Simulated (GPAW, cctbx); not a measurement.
## Bonding in tetragonal BaTiO3 as X-rays see it

Question: by how much does bonding change the X-ray structure factors of tetragonal BaTiO3, how firmly does DFT give the change, and what does a routine refinement make of it?

**Measured cell.** a = 3.9943 Å, c = 4.0267 Å at 300 K, by powder XRD, Rietveld refinement (“Bandgap Narrowing of BaTiO3-Based Ferroelectric Oxides through Cobalt Doping for Photovoltaic Applications”, 2023, pmc:10745005).

The start was typed in with rough parameters and relaxed. All numbers below are calculated, apart from the measured values cited.

## Step 1: Relax the structure

The density hangs on the geometry, so cell and atoms are relaxed first, with the symmetry held. The cutoff is set higher than for the density because stress converges slowly with plane waves.

Settings: GPAW 26.7.0, PBE, 900 eV, 5×5×5 k-points, Fermi–Dirac width 0.05 eV, BFGS to 0.03 eV/Å.

```text
cell
1.0
     3.990000000    0.000000000    0.000000000
     0.000000000    3.990000000    0.000000000
     0.000000000    0.000000000    4.080000000
Ba Ti O
1 1 3
Direct
0.000000000 0.000000000 0.000000000
0.500000000 0.500000000 0.520000000
0.500000000 0.500000000 0.970000000
0.500000000 0.000000000 0.485000000
0.000000000 0.500000000 0.485000000
```

```console
$ OMP_NUM_THREADS=1 mpirun -n 4 gpaw python run.py > gpaw.log
```

```text
BFGS:    0      -39.552828        0.356592
BFGS:    1      -39.557108        0.302068
BFGS:    2      -39.568140        0.199183
BFGS:    3      -39.569536        0.208074
...
BFGS:   12      -39.579960        0.058571
BFGS:   13      -39.580094        0.042620
BFGS:   14      -39.580224        0.025570
cell  3.9993 3.9993 4.2075  90.00 90.00 90.00
volume 67.297 A^3, largest force 0.025 eV/A, largest stress 0.15 GPa
```

After 14 steps the volume has changed by +3.6 % and the energy by -0.027 eV; the largest stress left is 0.15 GPa. It took 2.5 min on 4 cores of Arm Neoverse V1 (shared host), peak memory 1.2 GiB.

Relaxed structure: P4mm (no. 99), a = 3.9993 Å, b = 3.9993 Å, c = 4.2075 Å, α = 90.00°, β = 90.00°, γ = 90.00°.

```csv
atom,mult.,x,y,z
Ba1,1,0,0,0.0108
Ti1,1,1/2,1/2,0.5276
O1,1,1/2,1/2,0.9604
O2,2,1/2,0,0.4804
```

The relaxed a is +0.1 % from the measured value and c +4.5 %; the calculation has no thermal expansion or zero-point motion.

## Step 2: The all-electron density

X-rays see the whole electron density, so the PAW density is rebuilt with its core regions. Subtracting spherical free atoms from the same code cancels the cores and leaves the deformation density Δρ, the part due to bonding.

Settings: PBE, 550 eV, 5×5×5 k-points, Fermi–Dirac width 0.05 eV; primitive cell of 5 atoms.

```console
$ OMP_NUM_THREADS=1 mpirun -n 4 gpaw python run.py > gpaw.log
```

```text
|iter:   1|       0s |  -44.138400 | -0.10 |       |
|iter:   2|       1s |  -42.387885 | -1.59 | -0.87 |
|iter:   3|       1s |  -39.227370 | -0.63 | -0.94 |
...
|iter:   9|       5s |  -38.955664c| -6.05 | -3.47 |
|iter:  10|       5s |  -38.955667c| -6.77 | -3.88 |
|iter:  11|       6s |  -38.955666c| -7.99c| -4.56c|
```

```text
grid (48, 48, 48)  electrons 102.000  moved by bonding 1.331 e
deformation density beyond 0.5 A of the nuclei: max 0.316, min -0.237 e/A^3
atom        x       y       z   Voronoi charge  moment
Ba1    0.0000  0.0000  0.0108      0.233       0.00
Ti2    0.5000  0.5000  0.5277      0.522       0.00
O 3    0.5000  0.5000  0.9604     -0.236       0.00
O 4    0.5000  0.0000  0.4804     -0.259       0.00
O 5    0.0000  0.5000  0.4804     -0.259       0.00
mean inner potential of superposed free atoms 22.517 V
total magnetic moment 0.000 muB
```

Deformation density in a plane through the shortest contact of the Ti atom at the origin, in 0.01 e/Å³ (clipped at ±99); x from -1.6 to 3.4 Å, y from 2.4 down to -2.4 Å:

```text
 -3   0   7  14   .  14  10   3  -2  -4  -4  -4  -3  -2   3  10
 -2   2   9   .   .   .  11   4  -2  -4  -4  -4  -4  -1   5  11
 -3   0   7  14   .  14  10   3  -2  -4  -4  -4  -3  -2   3  10
 -3  -2   2   9  15  14   5  -1  -2  -2  -1  -1  -2  -3  -1   5
  0  -3  -5  -4   0   0  -7  -4   2   6   6   5   2  -2  -4  -5
  6  -2  -6  -8 -14   . -15  -2  15  20   .   9   8   3  -4  -8
  8   0  -4  19   .   .   .   5  25   .   .   .  15   7  -2   0
  6  -2  -6  -8 -14   . -15  -2  15  20   .   9   8   3  -4  -8
  0  -3  -5  -4   0   0  -7  -4   2   6   6   5   2  -2  -4  -5
 -3  -2   2   9  15  14   5  -1  -2  -2  -1  -1  -2  -3  -1   5
 -3   0   7  14   .  14  10   3  -2  -4  -4  -4  -3  -2   3  10
 -2   2   9   .   .   .  11   4  -2  -4  -4  -4  -4  -1   5  11
 -3   0   7  14   .  14  10   3  -2  -4  -4  -4  -3  -2   3  10
```

Atoms in or within 0.15 Å of the plane: Ti (0.0, 0.0), O (1.8, 0.0), O (-0.2, 2.0), O (-0.2, -2.0) Å. Dots mark points within about 0.45 Å of a nucleus; large values next to them are atomic features.

O gains most (-0.25 e) and Ti loses most (+0.52 e), in averages over each element's sites; O is the most electronegative element, but the order of the others doesn't follow electronegativity. Such charges fall far short of formal ones, since overlapping free atoms already put density on their neighbours. Along the shortest contact from the Ti atom at the map's origin, Ti–O at 1.82 Å, Δρ is +0.18 e/Å³ at the midpoint and highest, +0.31, 1.22 Å from Ti (points within 0.5 Å of a nucleus left out): the build-up leans to one atom, as in a polar bond or on the flank of an anion. At the midpoints of other shortest contacts it is 0.00 (Ba–O, 2.81 Å) and -0.02 (O–O, 2.83 Å) e/Å³. Point values carry grid noise of about 0.01 e/Å³. The run needed 11 iterations, 11 s.

## Step 3: Structure factors

The Fourier components of Δρ, added to those of the free atoms, give the static X-ray structure factors; the Mott–Bethe relation turns them into the Fourier components V of the potential that fast electrons feel.

```text
static structure factors of the conventional cell: F in electrons, V (Mott-Bethe) in volts
   h  k  l      d  |F| table  |F| free   |F| DFT   change   |V| free  |V| DFT  change %
   0  0  1  4.2075    24.244    24.314    24.154   -0.159     2.136    2.326      8.9
   1  0  0  3.9993    24.097    24.166    24.047   -0.119     1.998    2.128      6.5
   1  0  1  2.8987    57.515    57.513    57.129   -0.384     7.399    7.617      2.9
   1  1  0  2.8279    56.844    56.842    56.400   -0.442     7.167    7.408      3.4
   1  1  1  2.3471    44.261    44.229    45.174    0.944     5.163    4.806     -6.9
   0  0  2  2.1037    70.193    70.099    70.522    0.423     8.713    8.582     -1.5
   2  0  0  1.9996    70.433    70.349    70.756    0.407     8.620    8.509     -1.3
   1  0  2  1.8619    22.965    23.047    23.007   -0.040     1.183    1.190      0.6
   2  0  1  1.8061    21.695    21.774    21.693   -0.080     0.960    0.977      1.8
   2  1  0  1.7885    21.604    21.680    21.610   -0.070     0.941    0.957      1.6
   1  1  2  1.6879    47.576    47.600    47.385   -0.215     4.225    4.267      1.0
   2  1  1  1.6460    47.650    47.672    47.493   -0.179     4.203    4.236      0.8
   2  0  2  1.4494    57.585    57.591    57.523   -0.069     5.928    5.938      0.2
   2  2  0  1.4140    58.117    58.128    58.049   -0.079     5.974    5.985      0.2
```

The largest X-ray change is +0.94 e on 111, 2.1 % of |F|. For electrons V goes as (Z − F)/g², so a change of F counts against Z − F, which is small at low angle and wherever the atoms' terms cancel: |V| of 001 moves by +8.9 % (2.14 to 2.33 V) against -0.7 % in |F|. The tabulated Hartree–Fock atoms differ from the free DFT atoms by up to 0.09 e, so the choice of reference atom matters too.

## Step 4: Which functional?

The same geometry is run with other functionals, to see whether the bonding signal is larger than the spread between approximations. Free atoms are LDA for LDA and PBE otherwise; meta-GGAs and hybrids keep PBE cores. Any other changed setting is in the row's label.

| run | ΔF 111 (e) | ΔF 110 (e) | ΔF 002 (e) | q(O) (e) | moved (e) | time |
| --- | --- | --- | --- | --- | --- | --- |
| PBE | +0.944 | -0.442 | +0.423 | -0.251 | 1.331 | 11 s |
| LDA | +0.892 | -0.429 | +0.377 | -0.242 | 1.259 | 10 s |
| RPBE | +0.974 | -0.443 | +0.449 | -0.254 | 1.382 | 11 s |
| r2SCAN | +1.018 | -0.515 | +0.449 | -0.281 | 1.462 | 25 s |
| PBE 300 eV | +0.715 | -0.371 | +0.199 | -0.234 | 1.641 | 6 s |
| PBE 750 eV | +0.948 | -0.443 | +0.427 | -0.250 | 1.323 | 15 s |
| PBE 2×2×2 | +0.959 | -0.450 | +0.417 | -0.258 | 1.348 | 7 s |
| PBE 150 eV (unsound) | -0.608 | -0.017 | -1.311 | -0.128 | 3.425 | 5.2 s |

At the base's settings ΔF(111) spans +0.892 to +1.018 e, a spread of 13 % of the PBE value; over the three listed reflections the spread is at most 19 %, so sign and size hold across the functionals. The run marked unsound (cutoff far too low) misses ΔF(111) by 1.552 e. Times are from shared hosts.

## Step 5: Refining ordinary atoms against data with bonding

Routine crystallography fits spherical atoms. To see the bias, intensities are simulated from tabulated atoms plus the DFT change ΔF, so that bonding alone can misfit (4412 reflections of the full sphere, merged to the counts below, to 0.4 Å, 0.5 % proportional noise plus counting noise, assumed isotropic U as listed, Δρ smeared by the mean U) and refined with cctbx over different ranges.

| range | data | R1 | GooF | U Ba1 (true 0.0038) | U Ti1 (true 0.0053) | U O1 (true 0.0071) | U O2 (true 0.0071) | largest shift (Å) | Δρ max, min (e/Å³) |
| --- | --- | --- | --- | --- | --- | --- | --- | --- | --- |
| all data | 700 | 0.0036 | 1.21 | 0.0038 | 0.0053 | 0.0072 | 0.0071 | 0.0007 | 0.29, -0.26 |
| low resolution, d > 0.84 | 94 | 0.0040 | 2.28 | 0.0038 | 0.0053 | 0.0071 | 0.0070 | 0.0014 | 0.19, -0.16 |
| high order, d < 0.75 | 573 | 0.0036 | 0.98 | 0.0038 | 0.0053 | 0.0072 | 0.0071 | 0.0008 | 0.24, -0.20 |
| occupancies free, d > 0.7 | 153 | 0.0035 | 1.79 | 0.0038 | 0.0051 | 0.0073 | 0.0072 | 0.0006 | 0.19, -0.13 |

With all data GooF is 1.21, diluted by the many high-angle data; the misfit shows at low resolution; the top residual peak, near noise level, lies 1.09 Å from O and 1.29 Å from Ti, between them. No U is off by more than 3 s.u. at low resolution. With Ba1 held at 1 and the scale free, the other occupancies refine to Ti1 0.996(0.002), O1 1.002(0.009) and O2 1.004(0.006), within three s.u. of full.

## Step 6: Answer

Bonding moves 1.33 e in the primitive cell of tetragonal BaTiO3 and changes the structure factors of the conventional cell in the table above by at most 0.94 e (111, 2.1 %). The shortest bond, Ti–O, has Δρ = +0.18 e/Å³ at its midpoint, on a slope that rises towards one atom. At the base's settings ΔF(111) spans +0.892 to +1.018 e, a spread of 13 % of the PBE value; over the three listed reflections the spread is at most 19 %, so sign and size hold across the functionals. With all data GooF is 1.21, diluted by the many high-angle data. Limits: static density, frozen cores, no spin–orbit coupling; no Hubbard U on Ti.

[Outputs are excerpts: Python notices, other lines and further rows are left out; steps that failed or that the build refused (PBEsol, TPSS) are not shown.]

[Logs are printed without paths, hosts, clocks, repeated set-up lines and the standing remarks that a program may print on its own settings, such as how far it seeks lower states.]
